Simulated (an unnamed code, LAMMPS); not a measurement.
## A ladder of settings on liquid mixture of hexane and H2O at 300 K (232 atoms)

Aim: see how far forces, energy, pressure and gap of liquid mixture of hexane and H2O at 300 K (232 atoms) move when the settings change, and what each change costs. A setting counts as converged where the r.m.s. difference of forces stays under 1 % of the r.m.s. force.

Method: Kohn-Sham DFT, PBE+D4, PAW (set soft_2), plane waves, in the unnamed code.

### 1. Set-up

The cell holds 232 atoms: 66 C, 162 H and 4 O. Cell: a = 13.582 Å, b = 13.582 Å, c = 13.582 Å, α = 90.0°, β = 90.0°, γ = 90.0°. 11 hexane, 4 H2O placed at random, at 0.676 g/cm³; overlaps pushed apart, then 10 ps at 450 K with MMFF94 bonds, angles, torsions, charges and radii (Halgren, J. Comput. Chem. 17, 490 (1996)) in harmonic and 12-6 forms; SPC/E water (Berendsen, Grigera and Straatsma, J. Phys. Chem. 91, 6269 (1987)). Snapshot after 20 ps at 300 K and fixed volume.

Limits known from the start: The network of contacts between molecules at the start is that of the classical potential that made the cell, and needn't be the one that DFT or experiment would give. The density was typed from a rule of thumb and may lie off the real one at this temperature. Only the Γ point is sampled in the main run, in a cell whose shortest periodic width is 14 Å.

### 2. The classical run that made the cell

A classical potential supplies the starting structure, since it reaches far longer times than DFT.

This step: classical MD, MMFF94 bonds, angles, torsions, charges and radii (Halgren, J. Comput. Chem. 17, 490 (1996)) in harmonic and 12-6 forms; SPC/E water (Berendsen, Grigera and Straatsma, J. Phys. Chem. 91, 6269 (1987)) (LAMMPS 22 Jul 2025 - Update 4).

Contents of in.lmp:

```
# liquid mixture of hexane and H2O
units real
atom_style full
boundary p p p
bond_style harmonic
angle_style harmonic
dihedral_style opls
improper_style harmonic
special_bonds lj 0 0 0.5 coul 0 0 0.75
read_data data.lmp
neigh_modify delay 0 every 1 check yes one 4000
comm_modify cutoff 12.0
timestep 0.5
thermo_style custom step time temp pe press density
thermo_modify norm yes
# push overlapping molecules apart
pair_style soft 2.6
pair_coeff * * 0.0
variable a equal ramp(1,60)
fix ad all adapt 1 pair soft a * * v_a
velocity all create 450 264140 mom yes dist gaussian
fix lim all nve/limit 0.03
fix lan all langevin 450 450 50 264141 zero yes
thermo 1000
run 3000 post no
unfix ad
pair_style lj/cut/coul/long 9.0
pair_modify mix arithmetic tail yes
pair_coeff 1 1 0.0678 3.3680   # C
pair_coeff 2 2 0.0216 2.5400   # H
pair_coeff 3 3 0.1553 3.1660   # O
pair_coeff 4 4 0.0000 1.0000   # H
kspace_style pppm 1.0e-4
thermo 100
# [... 17 lines left out ...]
compute msd all msd com yes
thermo 5000
fix md all nvt temp 300 300 100
run 20000 post no
print "== T300: mean square displacement over the hold $(c_msd[4]:%.2f) A^2"
unfix md
uncompute msd
write_dump all custom T300.dump id type xs ys zs modify sort id
```

Command:

```bash
$ lmp -in in.lmp -log none -nocite
```

Numbers of over 12 decimals in the logs are rounded to 6 here.

Output:

```text
LAMMPS (22 Jul 2025 - Update 4)
Reading data file ...
  orthogonal box = (0 0 0) to (13.5822 13.5822 13.5822)
  232 atoms
  orthogonal box = (0 0 0) to (13.5822 13.5822 13.5822)
  217 bonds
  400 angles
  495 dihedrals
   Step          Time           Temp          PotEng         Press         Density
         0   0              450           -0.16715366    -2590.17        0.67599974
      1000   500            412.10673      1.1986986      10971.772      0.67599974
      2000   1000           427.64364      1.0311715      22075.781      0.67599974
      3000   1500           389.39248      1.1996819      13727.756      0.67599974
PPPM initialization ...
  G vector (1/distance) = 0.24877316
  grid = 5 5 5
  estimated relative force accuracy = 3.5450226e-05
   Step          Time           Temp          PotEng         Press         Density
[... 14 lines left out ...]
   Step          Time           Temp          PotEng         Press         Density
      2000   1000           456.62032      0.28491926    -2723.081       0.67599974
      2500   1500           449.65019      0.33429089     6679.629       0.67599974
[... 4 lines left out ...]
   Step          Time           Temp          PotEng         Press         Density
[... 4 lines left out ...]
   Step          Time           Temp          PotEng         Press         Density
[... 2 lines left out ...]
     25000   24000          302.90787     -0.080941518    2949.9897      0.67599974
     30000   29000          289.8952      -0.14448378    -1081.382       0.67599974
     35000   34000          291.92937     -0.031801775    6663.0855      0.67599974
     37000   36000          299.25312     -0.13417311     689.18441      0.67599974
== T300: mean square displacement over the hold 33.70 A^2
```

The input also reads data.lmp (atoms, bonds and types; not printed here).

### 3. Plane-wave single point

The first run fixes the reference, at a cutoff of 420 eV.

Contents of input.yaml:

```yaml
crystal:
  lattice:
    - [13.5822, 0.0, 0.0]
    - [0.0, 13.5822, 0.0]
    - [0.0, 0.0, 13.5822]
  atoms:
    - { symbol: C, position: [0.71082, 0.33027, 0.26015] }
    - { symbol: C, position: [0.62825, 0.40085, 0.24038] }
    - { symbol: C, position: [0.52872, 0.35286, 0.27616] }
    - { symbol: C, position: [0.44382, 0.43055, 0.2714] }
    - { symbol: C, position: [0.35028, 0.36904, 0.26668] }
    - { symbol: C, position: [0.26785, 0.43425, 0.28432] }
    - { symbol: H, position: [0.78305, 0.37094, 0.26946] }
    - { symbol: H, position: [0.71534, 0.27569, 0.2015] }
    - { symbol: H, position: [0.69452, 0.28791, 0.32804] }
    - { symbol: H, position: [0.63776, 0.47111, 0.2771] }
    - { symbol: H, position: [0.62505, 0.42198, 0.16324] }
    - { symbol: H, position: [0.54692, 0.33557, 0.34898] }
    - { symbol: H, position: [0.51065, 0.28697, 0.23314] }
    - { symbol: H, position: [0.45072, 0.47966, 0.33518] }
    - { symbol: H, position: [0.45306, 0.46864, 0.2003] }
    - { symbol: H, position: [0.35384, 0.30515, 0.31702] }
    - { symbol: H, position: [0.3462, 0.3353, 0.19566] }
    - { symbol: H, position: [0.26915, 0.49003, 0.23296] }
    - { symbol: H, position: [0.27742, 0.46469, 0.35365] }
    - { symbol: H, position: [0.20192, 0.39595, 0.28043] }
    - { symbol: C, position: [0.17066, 0.54537, 0.70843] }
    - { symbol: C, position: [0.06957, 0.58219, 0.731] }
    - { symbol: C, position: [0.04539, 0.57583, 0.83775] }
    - { symbol: C, position: [0.94481, 0.6263, 0.86413] }
    - { symbol: C, position: [0.93328, 0.63212, 0.9758] }
    - { symbol: C, position: [0.90165, 0.5324, 0.01339] }
    - { symbol: H, position: [0.18351, 0.54302, 0.62811] }
    - { symbol: H, position: [0.17605, 0.46437, 0.7334] }
    - { symbol: H, position: [0.22899, 0.58902, 0.7499] }
    - { symbol: H, position: [0.06033, 0.66166, 0.70651] }
    - { symbol: H, position: [0.01542, 0.54707, 0.68958] }
    - { symbol: H, position: [0.10553, 0.60351, 0.88418] }
    [... 194 atom lines left out ...]
    - { symbol: O, position: [0.89225, 0.1609, 0.85951] }
    - { symbol: H, position: [0.85179, 0.21045, 0.89596] }
    - { symbol: H, position: [0.94249, 0.13204, 0.90494] }
    - { symbol: O, position: [0.59588, 0.14925, 0.82938] }
    - { symbol: H, position: [0.5825, 0.09758, 0.88009] }
    - { symbol: H, position: [0.65706, 0.13194, 0.79226] }
kpoints:
  mp_grid: { grid: [1, 1, 1] }
hamiltonian:
  xc: pbe
  dispersion: d4
scf:
  occupations: { method: fixed }
output:
  forces: true
  stress: true
  populations: true
  dos:
    method: { smearing: { sigma: 0.1 } }
    de: 0.1
    projected: { site_lists: { C: [C], H: [H], O: [O] } }
  eigenvalues: true
  write_density: true
  write_potential: true
  volumetric_format: npy
```

Command:

```bash
$ dft run input.yaml --threads 8 --pin off --max-ram 15872MiB --backend cpu --events-out ev --progress --plain --runs-dir out
```

Output:

```text
Engine: dft, x86_64-unknown-linux-gnu
Pseudopotentials: kind: paw
Pseudopotential: C, paw, valence charge 4, recommended cutoff 420 eV (normal), C.paw
Pseudopotential: H, paw, valence charge 1, recommended cutoff 420 eV (normal), H.paw
Pseudopotential: O, paw, valence charge 6, recommended cutoff 420 eV (normal), O.paw
[... 5 lines on functional and potentials left out ...]
Crystal: 232 atoms, lattice volume = 2505.592 Å³
Basis set: ecut = 420 eV, 49029 PW (Γ), exchange–correlation on 192×192×192 points (8 copies of the dense FFT grid, shifted against one another)
Bands: 457, of which v1, the nominal top of the filled ones, is band 225 counted from 1 (224 counted from 0)
Symmetry: 1 space group operations
Space group: P1 (ITA 1), of the structure as read, at distance tolerance 1.4e-4 Å
k-points: 1
[... 7 lines on functional and potentials left out ...]
Initial density: superposition of atomic densities (neutral atoms: chi_scale 0, normalization atom), corrected by the library's trained network
Initial wavefunctions: pseudopotential atomic-orbital guess
Functional: x = pbe(κ = 0.804, μ = 0.219515), c = pbe(β = 0.066725)
SCF iter   1: F=—  HF=-21445.837879 eV  |F-HF|=—  |Δ(HF+E_count)|=         —  Δρ=3.13e-3  dr2=4.50e-1  ethr=1.77e-3  ⟨swp⟩=5.0  Hψ=1593  notcnv=0  defer=230
preconditioner: auto → Resta (q_TF=auto, 2.049 Å⁻¹)  ε∞=2.1  [insulator: Δε(μ)=4.990 eV  Ē_g=15.339 eV  n_scr=364 (ndim 8)  ℏωp=15.7 eV  f_vac=0.284  ε∞_Penn≈2.1]
SCF iter   2: F=—  HF=-21445.802239 eV  |F-HF|=—  |Δ(HF+E_count)|=   3.56e-2  Δρ=1.69e-3  dr2=1.17e-1  ethr=9.99e-5  ⟨swp⟩=2.0  Hψ=529  notcnv=0  defer=229
SCF iter   3: F=—  HF=-21445.821695 eV  |F-HF|=—  |Δ(HF+E_count)|=   1.95e-2  Δρ=6.72e-4  dr2=1.61e-2  ethr=2.59e-5  ⟨swp⟩=3.0  Hψ=463  notcnv=0  defer=230
SCF iter   4: F=—  HF=-21445.821031 eV  |F-HF|=—  |Δ(HF+E_count)|=   6.64e-4  Δρ=3.48e-4  dr2=2.81e-3  ethr=3.57e-6  ⟨swp⟩=3.0  Hψ=755  notcnv=0  defer=229
SCF iter   5: F=—  HF=-21445.820493 eV  |F-HF|=—  |Δ(HF+E_count)|=   5.38e-4  Δρ=1.26e-4  dr2=3.85e-4  ethr=6.25e-7  ⟨swp⟩=3.0  Hψ=533  notcnv=0  defer=230
SCF iter   6: F=—  HF=-21445.820377 eV  |F-HF|=—  |Δ(HF+E_count)|=   1.17e-4  Δρ=2.76e-5  dr2=2.58e-5  ethr=8.54e-8  ⟨swp⟩=3.0  Hψ=489  notcnv=0  defer=230
SCF iter   7: F=—  HF=-21445.820670 eV  |F-HF|=—  |Δ(HF+E_count)|=   2.93e-4  Δρ=1.17e-5  dr2=3.08e-6  ethr=5.74e-9  ⟨swp⟩=2.0  Hψ=456  notcnv=0  defer=229
SCF iter   8: F=—  HF=-21445.820670 eV  |F-HF|=—  |Δ(HF+E_count)|=   4.08e-7  Δρ=5.40e-6  dr2=6.33e-7  ethr=6.84e-10  ⟨swp⟩=3.0  Hψ=501  notcnv=0  defer=230
SCF iter   9: F=-21445.820670 eV  HF=-21445.820670 eV  |F-HF|=2.00e-8  |Δ(HF+E_count)|=   9.72e-9  Δρ=1.50e-6  dr2=5.87e-8  ethr=2.22e-11  ⟨swp⟩=20.0  Hψ=4620  notcnv=0
SCF 1 converged in 9 iterations: F = -21445.820670 eV  dr2 = 5.87e-8
  greatest PAW one-centre occupation: 0.865 electrons in one spin orbital (limit 2), on the O atom at site 229 (counted from 0), in its partial waves of l = 0
WARN: The input density's exchange-correlation potential varies sharply where the density is thin. Do not read a vacuum level from v_tot or v_xc, or from such a field of the output density. On a cell that repeats whose density bears no net charge and no dipole along the vacuum's axis use v_es (v_loc + v_h of the components); [...]
SCF converged after 9 iterations
Free energy (F): -21445.820670 eV
Harris-Foulkes:  -21445.820670 eV  (|F-HF|=2.00e-8)
Internal energy: -21445.820670 eV  (E = F + TS)
E sigma→0 (E₀):  -21445.820670 eV
Fermi energy:    -2.974614 eV
--- Per-component energies (eV) ---
  E_band       = -3600.711541
  E_kinetic    = 9055.734338
  E_local      = -29286.861261  (includes V_loc(G=0)·N_el)
  E_nonlocal   = 2261.291311
  E_hartree    = 10658.049822
  E_xc         = -4961.685811
  E_vxc        = -6228.745214  (∫ρ·V_xc dr)
  E_paw        = -7290.616716  (= ΣΔE_a)
  E_vpaw       = -718.019481  (= ΣTr[D̂ρ^β])
  E_aug_tail   = -0.215155  (compensation charges beyond the density's cutoff)
  E_ewald      = -1873.590095
  E_disp       = -7.927104  (pairwise vdW)
  E_smearing   = -0.000000  (= −TS)
  E_closure    = -0.000000  (closes the sum)
  Σ components = -21445.820670   (vs F -21445.820670, Δ=0.00e0)
--- Forces (eV/Å), atoms counted from 1 ---
  atom   1  C      1.13622788     0.34416452     0.51143042
  atom   2  C     -1.20141955    -0.67692551     0.06698359
  atom   3  C      0.91787247     2.68332541    -2.02185963
  atom   4  C      1.33585059    -2.47589831    -0.55243371
  atom   5  C      1.37077438    -0.27605940     0.59323681
  atom   6  C     -0.26007386    -0.90772202     0.28110633
  atom   7  H     -0.67637566    -0.74435751    -0.20197105
  atom   8  H      0.32694599    -0.04434387    -0.20279274
  atom   9  H      0.35707564     0.28942926    -0.09395741
  atom  10  H      0.05853851     0.32171880     0.58878811
  atom  11  H     -0.10632435    -0.11039193    -0.55754094
  atom  12  H     -0.17062944    -0.84872545     1.88865091
  atom  13  H      0.05424598    -0.03443849     0.03833682
  atom  14  H     -0.28939679     0.16166909    -0.16181741
[...]
atom 231  H      0.46403971     0.63312771    -1.24474547
  atom 232  H     -0.72297881    -0.52438295     0.21703049
  max |Σ_I F_I| component: 8.41e-5 eV/Å
--- Stress (GPa, compression-positive) ---
        2.116528      -0.552154      -0.399581
       -0.552154       1.383847      -0.264328
       -0.399581      -0.264328       2.647345
  P = ⅓ Tr σ = 2.0492 GPa (20.492 kbar)
--- Band table (eV) ---
  k-point 0: bands = ["-21.6649", "-21.4177", "-21.0651", "-20.6620", [... 441 levels ...], "10.1364", "10.1430", "10.1731", "10.1865", "10.2216", "10.2304", "10.2811", "10.3268", "10.3391", "10.3552", "10.3839", "10.4098"]
--- Löwdin populations: 232 sites ---
  site symbol       q [e]
     0      C      4.4353
     1      C      4.2682
     2      C      4.2755
[...]
231      H      0.6024
  spilling = 0.012816 (of n_electrons = 450.000000)
```

Run time: 18 s. Hardware: 8 threads of Intel Xeon Platinum 8488C (Sapphire Rapids), shared host; peak memory 3.5 GiB.

In the SCF lines HF is the Harris–Foulkes energy and dr2 the Hartree energy of the density residual, in eV; the loop may stop once dr2 is under the threshold and the program's other checks hold. Hψ counts applications of the Hamiltonian.

The program notes that the exchange-correlation potential is rough where the density is thin.

The run gave:

* free energy: -21445.8207 eV
* free energy per atom: -92.4389 eV/atom
* SCF cycles: 9
* pressure: 2.049 GPa
* r.m.s. force component: 0.8918 eV/Å
* longest force: 4.032 eV/Å
* Fermi energy: -2.975 eV
* gap (highest filled to lowest empty level): 5.197 eV
* spilling of the projection: 0.01282

The r.m.s. force component of 0.89 eV/Å and the pressure of 2.0 GPa set the scale for the differences below.

(Part 1 of 4 ends here.)

[Logs are printed without paths, hosts, clocks, repeated set-up lines and the standing remarks that a program may print on its own settings, such as how far it seeks lower states.]

[Hosts, paths, dates, database ids (printed as entryN), source tags and the programs' standing remarks are cut or masked in the printed files.]

[The MMFF94 radii named for the starting cell were scaled by 0.96; in molecules described by MMFF94, hydrogen bound to N, O or S took a small fixed 12-6 site in their place.]
